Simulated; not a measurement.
### SnTe (F-43m): from the cell to its phonons

It takes space group F-43m (No. 216, cubic). Conventional cell: a = 7.083 Å, b = 7.083 Å, c = 7.083 Å, α = 90.00°, β = 90.00°, γ = 90.00°. Sn has 4 Te at 3.07 Å nearest. Nearest to Te lie 4 Sn at 3.07 Å. Farther neighbours and most contacts between anions are not listed.

- method: DFT PBEsol, scalar-relativistic, plane waves, PAW; PAW set soft_1
- program: unnamed code
- settings of one run: cutoff 420 eV, 12×12×12 k-mesh, 4×4×4 q-mesh, Methfessel-Paxton occupations, smearing width 0.2 eV, PAW set soft 1
- cost: 2 runs, 7.7 min in all on 4 threads of Intel Xeon 6975P-C (Granite Rapids), shared host (the runs of this entry)
- notes: The program’s warnings: eigensolver not converged, phonon interpolation lacks quadrupole term and vibrations at or below zero. Where the functional closes the gap at Γ, the partly filled states at that one point of a Γ-centred mesh soften the zone-centre modes by up to a few per cent. With no gap, or one that is small against the smearing, the frequencies hang on the k mesh and the smearing, most of all near Kohn anomalies. A semilocal functional can close a gap that the real compound would have, so the metallic treatment may be an artefact of the level. Spin-orbit coupling is left out, which can matter for the heavy elements here. The PAW files were made for PBE and serve the other functionals too. A phonon run warned that its eigensolver left some bands unconverged in a pass. These are harmonic frequencies at zero temperature: anharmonic shifts, linewidths and thermal expansion are left out.
- space group (within 0.01 Å): F-43m
- volume per atom: 44.4 Å³
- electronic character: no gap on this mesh
- highest optical mode at the zone centre (no LO-TO term): 108 cm⁻¹
- lowest optical zone-centre mode: 108 cm⁻¹
- lowest mode on the q mesh (acoustic modes at Γ apart): -36.1 cm⁻¹
- highest frequency on the path or at a solved wavevector: 120 cm⁻¹
- imaginary modes on the 4×4×4 q mesh: yes

Modes are clearly imaginary (beyond 10i cm⁻¹) at 7 of the 8 irreducible wavevectors, most at q = (0, -0.5, -0.5) (36.1i cm⁻¹), so this structure is not a minimum of the energy. The optical modes at Γ form one degenerate level at 108 cm⁻¹.

[Hosts, paths, dates, database ids (printed as entryN), source tags and the programs' standing remarks are cut or masked in the printed files.]
